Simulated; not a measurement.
**The InAs/GaSb superlattice along [001]: levels across the interface**

Wanted: how the levels line up in the InAs/GaSb superlattice along [001]. Spin–orbit coupling is left out of the bands throughout.

Main program and level: unnamed code; DFT, LDA, plane-wave PAW, default files, scalar-relativistic.

Report form: the programs' logs are mostly left out.

### 1. The starting structure

The cell holds 16 atoms: 4 In, 4 As, 4 Ga and 4 Sb. Its edges and angles: a = 4.268 Å, b = 4.268 Å, c = 24.488 Å, α = 90.0°, β = 90.0°, γ = 90.0°. It derives from InAs and GaSb. How the cell was made: superlattice; lower half InAs; upper half GaSb; 8 atomic planes a side; in-plane lattice 6.036 Å as the cubic edge. The structure's axis is c.

### 2. Relaxing the atoms

Atoms near a foreign or missing neighbour move off the ideal sites, so they are relaxed first.

input.yaml

```yaml
crystal:
  lattice:
    - [4.2680965312, 0.0, 0.0]
    - [0.0, 4.2680965312, 0.0]
    - [0.0, 0.0, 24.4884]
  atoms:
    - { symbol: In, position: [0.0, 0.0, 0.0] }
    - { symbol: As, position: [0.5, 0.0, 0.0616210124] }
    - { symbol: In, position: [0.5, 0.5, 0.1232420248] }
    - { symbol: As, position: [0.0, 0.5, 0.1848630372] }
    - { symbol: In, position: [0.0, 0.0, 0.2464840496] }
    - { symbol: As, position: [0.5, 0.0, 0.308105062] }
    - { symbol: In, position: [0.5, 0.5, 0.3697260744] }
    - { symbol: As, position: [0.0, 0.5, 0.4313470868] }
    - { symbol: Ga, position: [0.0, 0.0, 0.4929680992] }
    - { symbol: Sb, position: [0.5, 0.0, 0.5563470868] }
    - { symbol: Ga, position: [0.5, 0.5, 0.6197260744] }
    - { symbol: Sb, position: [0.0, 0.5, 0.683105062] }
    - { symbol: Ga, position: [0.0, 0.0, 0.7464840496] }
    - { symbol: Sb, position: [0.5, 0.0, 0.8098630372] }
    - { symbol: Ga, position: [0.5, 0.5, 0.8732420248] }
    - { symbol: Sb, position: [0.0, 0.5, 0.9366210124] }
kpoints:
  mp_grid: { grid: [6, 6, 1] }
scf:
  occupations: { method: fermi_dirac, width: 0.02 }
  n_extra_bands: 16
hamiltonian:
  xc: lda
  pseudopotentials: { kind: paw }
output:
  forces: true
relax:
  f_tol: 0.03
  max_steps: 40
  cell: { fix: [a, b, angles] }
```

The run is started by

```bash
> dft run input.yaml --threads 4 --pin off --max-ram 11264MiB --backend cpu --events-out ev --progress --plain --runs-dir out
```

Wall time 51 s (4 threads of Intel Xeon 6975P-C (Granite Rapids), shared host); peak memory 1.8 GiB.

Relaxation path:

```
step  energy less that of the first step (eV)  largest force component (eV/Å)  pressure (GPa)  volume (Å³)
   1                                   0.0000                          1.3650           -0.43       446.10
   2                                  -0.1781                          0.8137           -0.05       441.23
   3                                  -0.2559                          0.0895            0.08       439.94
   4                                  -0.2574                          0.0055            0.08       439.96
  5*                                  -0.2563                          0.0055            0.08       439.96
```

Relaxation steps marked * repeat the geometry before them on a plane-wave basis chosen anew for their cell, so energy and pressure can jump there.

The run keeps the 4 symmetry operations that it works with, so distortions that break them were not tested.

```
     cell as run  before   after  change
           a (Å)   4.268   4.268  +0.0 %
           b (Å)   4.268   4.268  +0.0 %
           c (Å)  24.488  24.151  -1.4 %
volume (Å³/atom)   27.88   27.50  -1.4 %
```

The atoms that moved most (Å, as changes of fractional coordinates times the final cell):

```
atom     dx     dy      dz  length
Sb16  0.000  0.000  -0.171   0.171
 As8  0.000  0.000   0.161   0.161
Ga15  0.000  0.000  -0.137   0.137
 In7  0.000  0.000   0.134   0.134
Sb14  0.000  0.000  -0.126   0.126
 As6  0.000  0.000   0.120   0.120
 In5  0.000  0.000   0.107   0.107
Ga13  0.000  0.000  -0.107   0.107
```

Numbers from this step:

```yaml
free_energy: -81097.0316 eV
energy_at_zero_smearing: -81097.0310 eV
smearing_term_ts: 0.001111 eV
fermi_energy: 7.905 eV
symmetry_operations: 4
pressure: 0.07941 GPa
```

The relaxation ends with a largest force component of 0.0055 eV/Å.

### 3. Bands by layer

The main run: states along the in-plane path, weighed by the side they lie on, with the projected DOS and the planar potential.

input.yaml

```yaml
crystal:
  lattice:
    - [4.2680965312, 0.0, 0.0]
    - [0.0, 4.2680965312, 0.0]
    - [0.0, 0.0, 24.1513963478]
  atoms:
    - { symbol: In, position: [0.0, 0.0, 0.0017956337] }
    - { symbol: As, position: [0.5, 0.0, 0.0638323353] }
    - { symbol: In, position: [0.5, 0.5, 0.1264496068] }
    - { symbol: As, position: [0.0, 0.5, 0.1885203548] }
    - { symbol: In, position: [0.0, 0.0, 0.2509156051] }
    - { symbol: As, position: [0.5, 0.0, 0.3130614096] }
    - { symbol: In, position: [0.5, 0.5, 0.3752675593] }
    - { symbol: As, position: [0.0, 0.5, 0.4380164168] }
    - { symbol: Ga, position: [0.0, 0.0, 0.4916988858] }
    - { symbol: Sb, position: [0.5, 0.0, 0.5542615421] }
    - { symbol: Ga, position: [0.5, 0.5, 0.6167213926] }
    - { symbol: Sb, position: [0.0, 0.5, 0.6793589827] }
    - { symbol: Ga, position: [0.0, 0.0, 0.742072868] }
    - { symbol: Sb, position: [0.5, 0.0, 0.8046310383] }
    - { symbol: Ga, position: [0.5, 0.5, 0.8675799672] }
    - { symbol: Sb, position: [0.0, 0.5, 0.9295611955] }
kpoints:
  mp_grid: { grid: [6, 6, 1] }
scf:
  occupations: { method: fermi_dirac, width: 0.02 }
  n_extra_bands: 22
hamiltonian:
  xc: lda
  pseudopotentials: { kind: paw }
output:
  forces: true
  stress: true
  write_potential: true
  volumetric_format: []
  dos:
    projected: true
    de: 0.05
    e_range: [-30, 12]
    nscf_kmesh: { grid: [10, 10, 2] }
    method: { smearing: { sigma: 0.1, scheme: gaussian } }
  eigenstates:
    kpoints:
      - [0.5, 0.5, 0.0]
      - [0.46428571, 0.46428571, 0.0]
      - [0.42857143, 0.42857143, 0.0]
      - [0.39285714, 0.39285714, 0.0]
      - [0.35714286, 0.35714286, 0.0]
      - [0.32142857, 0.32142857, 0.0]
      # [... 26 more points ...]
      - [0.5, 0.4, 0.0]
      - [0.5, 0.45, 0.0]
    e_range: [-8.0, 6.0]
    unfold:
      supercell_matrix: [[1, 0, 0], [0, 1, 0], [0, 0, 1]]
      layers: { axis: 3, edges: [0.12486, 0.30648, 0.62311, 0.80648] }
```

The job ended after 1.8 min (4 threads; peak memory 3.2 GiB).

This step gave:

```
pressure                                       : 0.07938 GPa
zero of energy                                 : valence-band maximum
share of occupied states in no projected shell : 0.0016 of the occupied states in the window
```

A(k,E), total over k along the path and E. Zero: top of the filled bands on the mesh.

Ten even steps from '0' (0.2 eV⁻¹) to '9' (12.4 eV⁻¹), each cell a mean:
```
22121022433432223356666666654442222
01321222464333334563211111343235310
12235445356544444420000001223322331
75445554445544344322222222223432247
23443211223455554334332233344455532
33221110001234443332232221210012333
00000000000012222112222212000000000
00000000000112322111110110000000000
00000000022344444433221111000000000
00000012443333333233444554310000000
00001244333344444334566545654200000
11236643332445554444332343455653211
78974332245565556432112223455458987
98544334455421112433221122235665689
22344333332000100122211000000123322
00000112210111111102110000000000000
00000122111100000110111000000000000
00002222210000000002112122211100000
22333322111111111111233344444443222
33332221111000000011223333333444333
33221100000000000000000000000012333
00000000000000000000000000000000000
```
Columns: k along the path (Å⁻¹) from 0 to 2.51; rows upwards: E (eV) from -7.65 to 4.03.

A(k,E), InAs middle over k along the path and E. Zero: top of the filled bands on the mesh.

Ten even steps from '_' (0.03 eV⁻¹) to '@' (2.32 eV⁻¹), each cell a mean:
```
--::..::....::--==::--====--::::--==++**====------==**++======::::::--
__..--::..::::..==**==::::--::----==++::....______..::----::--++--..__
::----==++====++--==**==----::----==..____________....::==----::==--::
##++======++++====--==**++======++::................::::--====::::++##
::--==--::::......::::--++******==--====--::::::------------==++==--::
::::::....__________..::::------::::::..::--::::::......____....::::::
________________________............................__________________
______________________....::::::....__________________________________
__________________..::------==--------::....__________________________
______________::--==------==--==----==========++++--::..______________
________..::====----------------==----==++**##****####==--..__________
....::--****++==----::--==++++++==++======--::------==**++**++--......
**##%%##++------::==++++**++++++**----......::::::::--==++++++%%%%##**
@@%%**==================::......::==----::::........::::==****++**%%@@
::::------------::--::______..____..--::::....____________..::::::::::
____________..::::..__..::......::..__::....__________________________
__________..::::....::..__________..::....::..________________________
______..::--::::::..______......____..::::..::::--::::::::....________
----==++==----::::::::::::::..::::::::::--====++++++++****##****==----
++++==::::......______________________........::::::........::--==++++
______________________________________________________________________
______________________________________________________________________
```
Columns: k along the path (Å⁻¹) from 0 to 2.51; rows upwards: E (eV) from -7.65 to 4.03.

A(k,E), GaSb middle over k along the path and E. Zero: top of the filled bands on the mesh.

Values in eV⁻¹, 12 rows by 16 columns, each cell a mean:
```
0.47 0.45 0.34 0.72 1.14 0.82 0.67 0.84 1.42 1.32 1.36 1.35 1.33 0.84 0.78 0.49
0.76 0.82 1.05 1.01 1.35 1.25 1.10 1.12 0.57 0.28 0.33 0.41 0.60 0.73 0.58 0.74
0.97 0.96 0.70 0.52 0.59 1.25 1.10 1.11 0.90 0.78 0.66 0.67 0.77 0.93 1.14 0.99
0.39 0.28 0.17 0.11 0.13 0.38 0.88 0.65 0.42 0.42 0.42 0.33 0.16 0.12 0.23 0.39
0.08 0.07 0.08 0.17 0.48 0.76 1.00 0.86 0.75 0.54 0.37 0.26 0.12 0.08 0.07 0.08
0.10 0.14 0.45 0.86 0.81 0.82 0.80 0.78 0.75 1.16 1.41 1.41 0.95 0.38 0.14 0.10
0.94 1.27 1.14 0.80 0.86 1.19 1.32 1.22 0.90 0.57 0.57 0.70 1.09 1.21 1.28 0.95
1.63 1.18 0.94 0.98 1.03 0.57 0.28 0.46 0.74 0.51 0.37 0.37 0.55 1.04 1.21 1.63
0.19 0.27 0.37 0.51 0.33 0.32 0.31 0.32 0.33 0.43 0.18 0.09 0.10 0.14 0.20 0.18
0.09 0.15 0.45 0.40 0.29 0.18 0.19 0.19 0.30 0.39 0.45 0.38 0.32 0.19 0.11 0.09
0.48 0.82 0.66 0.48 0.40 0.32 0.28 0.31 0.43 0.64 0.91 1.06 1.11 1.18 0.97 0.48
0.84 0.46 0.25 0.15 0.11 0.11 0.11 0.11 0.11 0.12 0.13 0.14 0.14 0.17 0.40 0.85
```
Columns: k along the path (Å⁻¹) from 0 to 2.51; rows upwards: E (eV) from -7.65 to 4.03.

Peaks of A(k,E) at the labelled points: for each region the eleven nearest the zero at most, each over 6 % of that point's highest, less those above the energy where the solved bands run out; weight and spread sum the levels within three half widths or 0.3 eV, so near peaks share levels. Peaks of the spectral function, the first 40 of 74 rows:

```
point    weight on  E (eV)  A (1/eV)  weight near the peak  rms spread of levels (eV)
    M        total   -6.87     6.395                     4                      0.061
    M        total   -6.15     6.423                     4                      0.061
    M        total   -2.99     15.84                    16                      0.247
    M        total    1.17     6.871                     4                      0.022
    M        total    2.19     11.27                     8                      0.092
    M        total    3.91     4.834                     4                      0.149
    M  InAs middle   -6.17     2.261                 1.453                      0.039
    M  InAs middle   -2.99     3.117                 2.898                      0.224
    M  InAs middle    1.17     0.938                 0.525                       0.02
    M  InAs middle    2.25     2.104                 1.634                      0.106
    M  InAs middle    3.91     0.909                 0.733                      0.148
    M  GaSb middle   -6.85     2.259                 1.447                      0.035
    M  GaSb middle   -2.99     2.732                 2.943                      0.265
    M  GaSb middle    1.19      1.58                 0.945                      0.022
    M  GaSb middle    2.17     1.839                 1.278                       0.09
    Γ        total   -4.07     3.543                     2                      0.011
    Γ        total   -2.37     9.679                     8                      0.195
    Γ        total   -1.71     7.859                     6                      0.235
    Γ        total   -0.73     7.356                     5                      0.172
    Γ        total   -0.07     5.793                     4                      0.147
    Γ        total    1.05     6.107                     6                      0.231
    Γ        total    1.49     6.602                    10                      0.391
    Γ        total    1.91     6.717                     7                      0.306
    Γ        total    2.75     5.952                     6                      0.268
    Γ        total    3.13     5.544                     6                      0.267
    Γ  InAs middle   -5.67     0.772                 0.474                       0.03
    Γ  InAs middle   -4.07     0.706                 0.402                      0.011
    Γ  InAs middle   -2.39       1.9                 1.505                      0.171
    Γ  InAs middle   -1.71     1.368                 1.068                      0.239
    Γ  InAs middle   -0.77     1.599                 1.055                      0.164
    Γ  InAs middle   -0.15     0.854                 0.638                      0.244
    Γ  InAs middle    1.53     1.457                  1.83                       0.29
    Γ  InAs middle    1.89      1.69                 1.738                      0.289
    Γ  InAs middle    2.41     0.819                  1.33                      0.346
    Γ  InAs middle    3.33     0.808                  0.66                      0.238
    Γ  GaSb middle   -5.69     0.444                 0.261                      0.042
    Γ  GaSb middle   -4.07     0.586                 0.329                      0.011
    Γ  GaSb middle   -2.35     2.023                 1.462                      0.148
    Γ  GaSb middle   -1.71     1.382                  1.03                      0.236
    Γ  GaSb middle   -0.71     1.217                  0.96                      0.246
```

The DOS has structure finer than the step of the table below, so its rows give means over 1 eV, whole bins alone (the curve runs from -29.9 to 3.81 eV). Peaks (eV: height): total -28.6: 172, -15.1: 183, -14.6: 129; As 4p -5.9: 4.07, -1.8: 4.74, 2.2: 2.09, 3.5: 1.41; Sb 5p -3.5: 3.00, -2.5: 3.96, -1.6: 3.81, -1.2: 3.52; Ga 4p -3.5: 2.23, -2.5: 2.59, 2.7: 2.04, 3.6: 4.42; In 5p -3.4: 1.94, -2.5: 2.21, 2.0: 2.26, 3.6: 3.52.

The DOS by E, zero at the top of the filled bands on the mesh; means over each step; 7 of 12 lines; values in states/eV/cell:

```
E (eV)  total   As 4p    Sb 5p    Ga 4p    In 5p    As 4s    Sb 5s
   -29   34.2  7.9e-5   6.6e-4   0.0317  0.00281   1.2e-5   7.8e-5
   -28   5.81  1.8e-5   8.6e-5  0.00413  0.00119        0   1.1e-5
   -27      0       0        0        0        0        0        0
   -26      0       0        0        0        0        0        0
   -25      0       0        0        0        0        0        0
   -24      0       0        0        0        0        0        0
   -23      0       0        0        0        0        0        0
   -22      0       0        0        0        0        0        0
   -21      0       0        0        0        0        0        0
   -20      0       0        0        0        0        0        0
   -19      0       0        0        0        0        0        0
   -18      0       0        0        0        0        0        0
   -17      0       0        0        0        0        0        0
   -16      0       0        0        0        0        0        0
   -15   68.2   0.155   0.0957   0.0217   0.0604    0.383    0.110
   -14   11.8  0.0393  0.00397   8.5e-4  0.00267  0.00487  0.00173
   -13      0       0        0        0        0        0        0
   -12   1.23  0.0206  0.00893   0.0381    0.114    0.618   0.0809
   -11   6.28  0.0879   0.0874    0.350    0.829     2.94    0.745
   -10   6.24  0.0355    0.161    0.820    0.529     1.42     2.30
    -9   2.25  0.0105   0.0322    0.508   0.0823   0.0386     1.40
    -8      0       0        0        0        0        0        0
    -7   1.78   0.126    0.567   0.0505   0.0134   0.0159   0.0495
    -6   8.53    2.09     1.47    0.435    0.302    0.173    0.353
    -5   3.20   0.819    0.515    0.169    0.133    0.191    0.223
    -4   3.41   0.863    0.843    0.563    0.340    0.129    0.144
    -3   10.9    3.45     2.85     2.00     1.80    0.110    0.143
    -2   12.5    4.39     3.59     2.13     1.79   0.0695   0.0946
    -1   6.81    2.35     2.42     1.07    0.729   0.0210   0.0323
     0  0.899   0.222    0.424   0.0949   0.0826   0.0131  0.00988
     1   3.70   0.403    0.593    0.537    0.536    0.299    0.228
     2   11.2    1.49     1.82     1.58     1.80    0.601    0.610
     3   7.95    1.09     1.03     1.81     1.41    0.243    0.416
```

Simulated valence spectra by photon energy, shown to 13 eV, since a deeper line would dwarf them at some energies; the 100 % can be that line's tail at the edge; this run's widths, added to any smearing of the DOS itself: Gaussian 0.2 eV, Lorentzian 0.05 eV plus 0.05 an eV of depth. The intensity by binding energy, zero at the top of the filled bands on the mesh; values in % of the maximum within 13 eV:

```
binding energy (eV)  21.2 eV  60 eV  900 eV  1486.7 eV  5414.7 eV
               -1.0    0.837   2.11    2.28       2.50       1.69
               -0.5     1.30   2.26    2.61       2.92       2.13
                0.0     7.33   2.96    5.48       7.03       7.34
                0.5     26.3   4.98    14.4       19.6       22.1
                1.0     58.3   8.11    29.3       40.5       46.1
                1.5     89.1   10.9    43.9       60.9       69.4
                2.0     95.7   11.4    47.6       66.1       75.8
                2.5     98.5   11.6    49.6       69.2       80.5
                3.0     74.9   9.99    40.1       55.8       66.0
                3.5     61.6   9.15    34.4       47.8       57.2
                4.0     16.6   5.94    14.7       19.7       24.4
                4.5     13.4   6.29    14.8       19.9       25.8
                5.0     18.1   7.49    19.6       26.9       36.4
                5.5     27.9   9.15    27.7       38.7       54.2
                6.0     41.8   11.3    39.3       55.6       80.1
                6.5     25.5   10.4    29.8       41.9       60.0
                7.0     7.30   7.95    13.7       17.4       20.4
                7.5     2.48   7.92    10.1       11.4       10.2
                8.0     1.58   8.87    10.7       11.9       10.0
                8.5     1.56   10.4    13.3       15.0       14.2
                9.0     3.10   13.6    21.9       27.0       34.0
                9.5     5.83   18.5    35.5       46.1       65.7
               10.0     6.39   24.7    44.8       58.1       79.3
               10.5     6.84   34.9    59.1       76.5       99.5
               11.0     4.76   36.1    55.9       69.8       83.6
               11.5        -   37.5    49.7       57.7       57.0
               12.0        -   45.5    51.9       55.4       39.7
               12.5        -   64.1    66.5       67.3       34.6
```

[end of part 1 of 3]

[Logs are printed without paths, hosts, clocks, repeated set-up lines and the standing remarks that a program may print on its own settings, such as how far it seeks lower states.]

[Hosts, paths, dates, database ids (printed as entryN), source tags and the programs' standing remarks are cut or masked in the printed files.]

[Maps of the electrostatic potential energy from the program leave out the sawtooth potential of an applied field or a dipole correction, so their vacuum need not be flat; work functions include it.]
